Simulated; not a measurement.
## Dielectric function and optical constants of GaN

Wanted: where GaN starts to absorb, how strongly, and its refractive index.

Program: an electronic-structure code. Level of theory: DFT, PBE, plane-wave PAW, default files, scalar-relativistic, independent-particle optical response without local fields. Results are calculated unless marked as measured.

Most raw output is cut from this account.

### 1. Set-up

Symmetry: F-43m, No. 216, cubic system. The conventional cell has a = 4.507 Å, b = 4.507 Å, c = 4.507 Å, α = 90.00°, β = 90.00°, γ = 90.00°. Nearest to Ga lie 4 N at 1.95 Å. Nearest to N lie 4 Ga at 1.95 Å. Farther neighbours and most contacts between anions are not listed.

### 2. Ground state and bands

The self-consistent density comes first; it also tells whether there is a gap, which decides the occupations and the need for a Drude term.

This step: DFT, PBE, plane-wave PAW, default files, scalar-relativistic, ground state.

Contents of input.yaml:

```yaml
crystal:
  lattice:
    - [0.0, 2.2535006075, 2.2535006075]
    - [2.2535006075, 0.0, 2.2535006075]
    - [2.2535006075, 2.2535006075, 0.0]
  atoms:
    - { symbol: Ga, position: [0.0, 0.0, 0.0] }
    - { symbol: "N", position: [0.25, 0.25, 0.25] }
kpoints:
  mp_grid: { grid: [9, 9, 9] }
  band_path:
    path:
      - [[0.0, 0.0, 0.0], [0.5, 0.0, 0.5], [0.5, 0.25, 0.75], [0.375, 0.375, 0.75], [0.0, 0.0, 0.0], [0.5, 0.5, 0.5], [0.625, 0.25, 0.625], [0.5, 0.25, 0.75], [0.5, 0.5, 0.5], [0.375, 0.375, 0.75]]
      - [[0.625, 0.25, 0.625], [0.5, 0.0, 0.5]]
    npoints: 6
scf:
  occupations: { method: fermi_dirac, width: 0.05 }
  n_extra_bands: 6
hamiltonian:
  xc: pbe
  pseudopotentials: { kind: paw }
output:
  forces: true
  stress: true
  populations: true
  write_bands: true
  write_density: true
  write_potential: true
  elf: true
  volumetric_format: npy
```

Started as:

```
$ dft run input.yaml --threads 4 --pin off --max-ram 8192MiB --backend cpu --events-out ev --progress --plain --runs-dir out
```

The job ended after 0.57 s (4 threads of Intel Xeon Platinum 8488C (Sapphire Rapids), shared host; peak memory 0.45 GiB; 1.7 s of CPU time).

Read-outs, printed or worked out from the files:

- free energy: -4167.8980 eV
- Fermi energy: 10.55 eV
- gap by band count: 1.717 eV
- electrons: 18
- symmetry operations: 24
- pressure: 5.028 GPa
- volume: 22.89 Å³
- gap on the path: 1.717 eV
- least direct gap on the path: 1.717 eV

There is a gap, 1.72 eV on the path, so no carriers' term is needed. The cell is left with a pressure of 5.0 GPa, as it stands unrelaxed at this level.

Electronic bands along the path, in eV, zero at the Fermi level; v1 is the highest filled band, c1 the lowest empty one:

| point | v3 | v2 | v1 | c1 | c2 | c3 | c4 |
| --- | --- | --- | --- | --- | --- | --- | --- |
| Γ | -0.90 | -0.90 | -0.90 | 0.82 | 9.41 | 9.41 | 9.41 |
| halfway | -4.33 | -2.38 | -2.38 | 3.67 | 6.51 | 10.70 | 11.09 |
| X | -7.02 | -3.60 | -3.60 | 2.46 | 5.77 | 10.80 | 13.05 |
| halfway | -6.84 | -4.10 | -4.08 | 3.68 | 6.58 | 10.56 | 11.36 |
| W | -6.59 | -4.59 | -4.53 | 5.32 | 7.49 | 9.37 | 10.21 |
| halfway | -6.69 | -4.99 | -3.67 | 4.74 | 7.14 | 9.81 | 10.83 |
| K | -6.76 | -5.15 | -3.07 | 4.10 | 6.96 | 10.16 | 11.94 |
| halfway | -5.09 | -3.02 | -1.43 | 4.31 | 7.60 | 8.72 | 10.24 |
| Γ | -0.90 | -0.90 | -0.90 | 0.82 | 9.41 | 9.41 | 9.41 |
| halfway | -4.75 | -1.42 | -1.42 | 3.16 | 7.89 | 9.87 | 9.87 |
| L | -7.93 | -1.86 | -1.86 | 3.74 | 7.82 | 9.47 | 9.47 |
| halfway | -7.45 | -3.62 | -2.35 | 5.12 | 6.53 | 9.41 | 10.47 |
| U | -6.76 | -5.15 | -3.07 | 4.10 | 6.96 | 10.16 | 11.94 |
| halfway | -6.69 | -4.99 | -3.67 | 4.74 | 7.14 | 9.81 | 10.83 |
| W | -6.59 | -4.59 | -4.53 | 5.32 | 7.49 | 9.37 | 10.21 |
| halfway | -7.31 | -3.90 | -2.66 | 5.73 | 6.12 | 9.19 | 10.80 |
| L | -7.93 | -1.86 | -1.86 | 3.74 | 7.82 | 9.47 | 9.47 |
| halfway | -7.45 | -3.62 | -2.35 | 5.12 | 6.53 | 9.41 | 10.47 |
| K | -6.76 | -5.15 | -3.07 | 4.10 | 6.96 | 10.16 | 11.94 |
| jump to U | -6.76 | -5.15 | -3.07 | 4.10 | 6.96 | 10.16 | 11.94 |
| halfway | -6.93 | -4.24 | -3.46 | 3.05 | 6.22 | 10.67 | 12.69 |
| X | -7.02 | -3.60 | -3.60 | 2.46 | 5.77 | 10.80 | 13.05 |

Electrostatic potential energy in the ac plane of a cell with a along [110], b along [-110] and c along [001] of the cube at fractional y = 0.000, with atoms of Ga and N within 0.2 Å of it. With pseudopotentials it is smooth inside the atoms' cores, unlike the true potential.

Ten even steps from '_' (-39 eV) to '@' (14 eV), each cell a mean:
```
++++**%%%%%%##++++++++**%%%%%%##++++
++**##++::==##**++++**##++::==##**++
%%%%##::____++%%%%%%%%##::____++%%%%
@@@@%%--__..**@@@@@@@@%%--__..**@@@@
@@@@@@%%****@@@@@@@@@@@@%%****@@@@@@
@@@@@@@@@@@@@@@@@@@@@@@@@@@@@@@@@@@@
@@@@@@@@@@@@@@@@@@@@@@@@@@@@@@@@@@@@
@@@@@@@@@@@@@@@@@@@@@@@@@@@@@@@@@@@@
@@@@@@@@@@@@@@@@@@@@@@@@@@@@@@@@@@@@
**##%%@@@@@@@@%%****##%%@@@@@@@@%%**
++++##@@@@@@%%**++++++##@@@@@@%%**++
++++**%%@@@@##++++++++**%%@@@@##++++
```

ELF in the ac plane of a cell with a along [110], b along [-110] and c along [001] of the cube at fractional y = 0.000, with atoms of Ga and N within 0.2 Å of it. It is the smooth field of the valence electrons, not physical close to the nuclei.

Values, 7 rows by 16 columns, each cell a mean:
```
0.08 0.18 0.48 0.73 0.74 0.62 0.29 0.10 0.08 0.18 0.48 0.73 0.74 0.62 0.29 0.10
0.19 0.43 0.77 0.53 0.35 0.75 0.61 0.25 0.19 0.43 0.77 0.53 0.35 0.75 0.61 0.25
0.07 0.29 0.62 0.72 0.71 0.70 0.44 0.13 0.07 0.29 0.62 0.72 0.71 0.70 0.44 0.13
0.02 0.06 0.19 0.36 0.39 0.27 0.10 0.03 0.02 0.06 0.19 0.36 0.39 0.27 0.10 0.03
0.09 0.07 0.05 0.06 0.06 0.05 0.06 0.08 0.09 0.07 0.05 0.06 0.06 0.05 0.06 0.08
0.18 0.18 0.13 0.06 0.05 0.10 0.16 0.18 0.18 0.18 0.13 0.06 0.05 0.10 0.16 0.18
0.09 0.14 0.21 0.25 0.27 0.22 0.19 0.07 0.09 0.14 0.21 0.25 0.27 0.22 0.19 0.07
```

### 3. Spectrum

The spectrum is a sum over vertical transitions between filled and empty bands at the fixed density, so many empty bands are needed.

This step: DFT, PBE, plane-wave PAW, default files, scalar-relativistic, independent-particle optical response without local fields.

input.yaml, the sections that differ from step 2:

```yaml
kpoints:
  mp_grid: { grid: [9, 9, 9] }
scf:
  occupations: { method: fixed }
output:
  optics:
    e_range: [0, 20]
    de: 0.05
    sigma: 0.1
    nscf_kmesh: { grid: [10, 10, 10] }
    bands: { spectra_wanted_up_to: 20 }
# crystal, hamiltonian: as in step 2
```

Elapsed: 3.1 s, on 4 threads; peak memory 0.67 GiB; 11 s of CPU time.

This step gave:

- electronic dielectric constant ε∞, mean over x, y and z (by symmetry where fewer were run): 6.093
- absorption onset, first axis (α over 10⁴ cm⁻¹, or the direct gap if that lies higher): 1.742 eV
- main peak of Im epsilon, first axis: 9.017 eV
- photocurrent from vertical transitions in a film 500 nm thick on a perfect mirror (two passes), AM1.5G, no front reflection, all carriers collected: 20.79 mA/cm²
- least direct gap on the mesh: 1.717 eV
- bands summed: 23
- spectra valid up to: 31.15 eV
- program's estimate of the k-sum error in Im epsilon: 0.12 %
- electrons in the f-sum: 8.134

The Im ε, any direction has structure finer than the step of the table below, so its rows give means over 0.5 eV, whole bins alone (the curve runs from 0 to 20 eV). Peaks (eV: height): 7.25: 8.42, 9.00: 9.93, 11.40: 8.12.

Im ε, any direction against photon energy; means over each step:

| photon energy (eV) | Im ε, any direction |
| --- | --- |
| 1.0 | 0 |
| 1.5 | 0.0409 |
| 2.0 | 0.885 |
| 2.5 | 1.33 |
| 3.0 | 1.53 |
| 3.5 | 1.70 |
| 4.0 | 1.89 |
| 4.5 | 2.16 |
| 5.0 | 2.66 |
| 5.5 | 4.15 |
| 6.0 | 5.45 |
| 6.5 | 8.01 |
| 7.0 | 8.30 |
| 7.5 | 7.99 |
| 8.0 | 5.22 |
| 8.5 | 3.44 |
| 9.0 | 8.12 |
| 9.5 | 7.51 |
| 10.0 | 6.11 |
| 10.5 | 4.62 |
| 11.0 | 5.11 |
| 11.5 | 7.24 |
| 12.0 | 5.09 |
| 12.5 | 3.38 |
| 13.0 | 2.51 |
| 13.5 | 2.02 |
| 14.0 | 1.52 |
| 14.5 | 1.20 |
| 15.0 | 0.905 |
| 15.5 | 0.832 |
| 16.0 | 0.814 |
| 16.5 | 0.731 |
| 17.0 | 0.726 |
| 17.5 | 0.818 |
| 18.0 | 0.785 |
| 18.5 | 0.615 |
| 19.0 | 0.573 |
| 19.5 | 0.434 |

Table of Re ε, any direction by photon energy:

photon energy (eV), Re ε, any direction and a bar from the least value:
```
      0.0       6.09 #######################
      0.5       6.14 #######################
      1.0       6.30 ########################
      1.5       6.69 #########################
      2.0       7.11 ##########################
      2.5       6.82 #########################
      3.0       6.70 #########################
      3.5       6.72 #########################
      4.0       6.87 #########################
      4.5       7.18 ##########################
      5.0       7.73 ###########################
      5.5       8.71 ##############################
      6.0       8.07 ############################
      6.5       6.57 ########################
      7.0       4.48 ###################
      7.5       2.03 #############
      8.0       0.17 ########
      8.5       3.73 #################
      9.0       4.28 ###################
      9.5       0.90 ##########
     10.0      -1.21 ####
     10.5       0.20 ########
     11.0       0.83 ##########
     11.5      -1.32 ####
     12.0      -2.93 
     12.5      -2.81 
     13.0      -2.44 #
     13.5      -1.97 ##
     14.0      -1.84 ###
     14.5      -1.39 ####
     15.0      -1.11 #####
     15.5      -0.71 ######
     16.0      -0.59 ######
     16.5      -0.41 #######
     17.0      -0.19 #######
     17.5      -0.19 #######
     18.0      -0.21 #######
     18.5      -0.14 #######
     19.0      -0.06 #######
     19.5       0.02 ########
     20.0       0.19 ########
```

The reflectivity at normal incidence, any direction has structure finer than the step of the table below, so its rows give means over 0.5 eV, whole bins alone (the curve runs from 0 to 20 eV). Peaks (eV: height): 7.55: 34.6, 9.95: 39.2, 13.95: 53.6, 18.20: 27.3.

The reflectivity at normal incidence, any direction by photon energy; means over each step:

| photon energy (eV) | reflectivity at normal incidence, any direction (%) |
| --- | --- |
| 0.5 | 18.1 |
| 1.0 | 18.5 |
| 1.5 | 19.7 |
| 2.0 | 20.9 |
| 2.5 | 20.5 |
| 3.0 | 20.4 |
| 3.5 | 20.6 |
| 4.0 | 21.1 |
| 4.5 | 22.2 |
| 5.0 | 23.9 |
| 5.5 | 27.1 |
| 6.0 | 28.6 |
| 6.5 | 32.5 |
| 7.0 | 32.9 |
| 7.5 | 34.3 |
| 8.0 | 29.0 |
| 8.5 | 18.5 |
| 9.0 | 33.6 |
| 9.5 | 35.3 |
| 10.0 | 37.6 |
| 10.5 | 29.3 |
| 11.0 | 28.0 |
| 11.5 | 40.3 |
| 12.0 | 48.1 |
| 12.5 | 50.6 |
| 13.0 | 50.9 |
| 13.5 | 49.5 |
| 14.0 | 52.7 |
| 14.5 | 50.6 |
| 15.0 | 50.3 |
| 15.5 | 41.7 |
| 16.0 | 37.1 |
| 16.5 | 32.8 |
| 17.0 | 24.9 |
| 17.5 | 22.5 |
| 18.0 | 24.4 |
| 18.5 | 24.7 |
| 19.0 | 22.1 |
| 19.5 | 20.3 |

Values under 1 per cm are given as 1. Absorption coefficient, any direction against photon energy:

| photon energy (eV) | absorption coefficient, any direction (1/cm) |
| --- | --- |
| 0.000 | 1 |
| 0.500 | 1 |
| 1.000 | 1 |
| 1.500 | 7.37 |
| 2.000 | 35782 |
| 2.500 | 64223 |
| 3.000 | 89151 |
| 3.500 | 1.2e5 |
| 4.000 | 1.4e5 |
| 4.500 | 1.8e5 |
| 5.000 | 2.4e5 |
| 5.500 | 3.7e5 |
| 6.000 | 5.2e5 |
| 6.500 | 9.3e5 |
| 7.000 | 1.1e6 |
| 7.500 | 1.4e6 |
| 8.000 | 1.3e6 |
| 8.500 | 6.6e5 |
| 9.000 | 1.6e6 |
| 9.500 | 1.7e6 |
| 10.000 | 2.0e6 |
| 10.500 | 1.6e6 |
| 11.000 | 1.6e6 |
| 11.500 | 2.5e6 |
| 12.000 | 2.6e6 |
| 12.500 | 2.4e6 |
| 13.000 | 2.3e6 |
| 13.500 | 2.1e6 |
| 14.000 | 2.1e6 |
| 14.500 | 1.9e6 |
| 15.000 | 1.7e6 |
| 15.500 | 1.5e6 |
| 16.000 | 1.4e6 |
| 16.500 | 1.3e6 |
| 17.000 | 1.2e6 |
| 17.500 | 1.3e6 |
| 18.000 | 1.3e6 |
| 18.500 | 1.2e6 |
| 19.000 | 1.1e6 |
| 19.500 | 9.0e5 |
| 20.000 | 7.0e5 |

Loss function −Im 1/ε at q → 0, any direction against energy loss; read off at these points:

energy loss (eV), loss function −Im 1/ε at q → 0, any direction and a bar:
```
      1.0       0.00 
      2.0       0.02 
      3.0       0.03 
      4.0       0.04 
      5.0       0.04 
      6.0       0.06 #
      7.0       0.09 #
      8.0       0.19 ##
      9.0       0.08 #
     10.0       0.16 ##
     11.0       0.20 ##
     12.0       0.15 ##
     13.0       0.20 ###
     14.0       0.27 ###
     15.0       0.44 ######
     16.0       0.81 ##########
     17.0       1.31 ################
     18.0       1.15 ##############
     19.0       1.69 #####################
     19.6       2.39 ##############################
     20.0       2.12 ###########################
```

At chosen wavelengths:

| wavelength (nm) | n | k | R (%) | 1/α |
| --- | --- | --- | --- | --- |
| 1064 | 2.53 | 0.000 | 18.7 | over 1 mm |
| 633 | 2.68 | 0.165 | 21.0 | 305 nm |
| 450 | 2.61 | 0.276 | 20.4 | 130 nm |
| 405 | 2.61 | 0.298 | 20.4 | 108 nm |
| 365 | 2.61 | 0.320 | 20.5 | 91 nm |
| 308 | 2.65 | 0.359 | 21.2 | 68 nm |
| 193 | 3.01 | 1.355 | 32.8 | 11 nm |

Rows near the edge hang on the gap, which this functional as a rule makes too small, and phonon-assisted absorption is left out.

The f-sum over the summed bands holds 8.1 of the cell's 18 electrons outside the frozen cores, 12 of which lie in bands more than 12 eV below the Fermi level, whose transitions come at higher energies. Up to 20 eV the strength has a mean oscillator energy of 8.4 eV, close to the main peak.

### 4. Static response with local fields

A static field by perturbation theory: the induced potential is included, and the Born charges come with it.

This step: DFT, PBE, plane-wave PAW, default files, scalar-relativistic, static field response by perturbation theory with local fields.

input.yaml, the sections that differ from step 3:

```yaml
dielectric: {}
# crystal, kpoints, scf, hamiltonian: as in step 3
# output: removed
```

It took 7.2 s on 4 threads; peak memory 0.63 GiB.

Numbers from this step:

* electronic dielectric constant ε∞, mean over x, y and z (by symmetry where fewer were run): 5.965

ε∞ with local fields:

```
5.96 0.00 0.00
0.00 5.96 0.00
0.00 0.00 5.96
```

Diagonal elements. Born, by row:

| atom | Z*xx (e) | Z*yy (e) | Z*zz (e) |
| --- | --- | --- | --- |
| Ga1 | 2.672 | 2.672 | 2.672 |
| N2 | -2.672 | -2.672 | -2.672 |

Mean Born charges are Ga +2.67 and N -2.67, against formal valences of +3 and -3. They lie near the ionic values.

### 5. Results

| Property | Result |
| --- | --- |
| gap on the path | 1.72 eV |
| least direct gap on the path | 1.72 eV |
| electronic dielectric constant ε∞, mean over x, y and z (by symmetry where fewer were run) (independent particles) | 6.09 |
| absorption onset, first axis (α over 10⁴ cm⁻¹, or the direct gap if that lies higher) | 1.74 eV |
| main peak of Im epsilon, first axis | 9.02 eV |
| photocurrent from vertical transitions in a film 500 nm thick on a perfect mirror (two passes), AM1.5G, no front reflection, all carriers collected | 20.8 mA/cm² |
| electronic dielectric constant ε∞, mean over x, y and z (by symmetry where fewer were run) (static response with local fields) | 5.96 |

At this level (PBE, independent particles) GaN has ε∞ = 6.09 (5.96 with local fields) and n = 2.49 at 1550 nm; absorption sets in near 1.7 eV, and Im ε peaks at 9.0 eV. The gap on the path is direct, 1.72 eV. The absorption coefficient passes 10⁴ cm⁻¹ at 1.74 eV, inside the visible range. Distinct maxima of Im ε, read by a parabola through the highest points, lie at 7.25 eV (8.4), 9.02 eV (10.0) and 11.42 eV (8.2). The f-sum over the summed bands holds 8.1 of the cell's 18 electrons outside the frozen cores, 12 of which lie in bands more than 12 eV below the Fermi level, whose transitions come at higher energies. Up to 20 eV the strength has a mean oscillator energy of 8.4 eV, close to the main peak. With local fields and the functional's kernel the static response is 5.96 against 6.09 for independent particles (-2 %). In the base spectrum excitons and phonon-assisted transitions are missing, and so are local fields; PBE gaps are as a rule too small, which pulls the onset down and ε∞ up. In the base run ε includes the program's bounded estimate of what the bands above those summed add.

[Logs are printed without paths, hosts, clocks, repeated set-up lines and the standing remarks that a program may print on its own settings, such as how far it seeks lower states.]

[Hosts, paths, dates, database ids (printed as entryN), source tags and the programs' standing remarks are cut or masked in the printed files.]
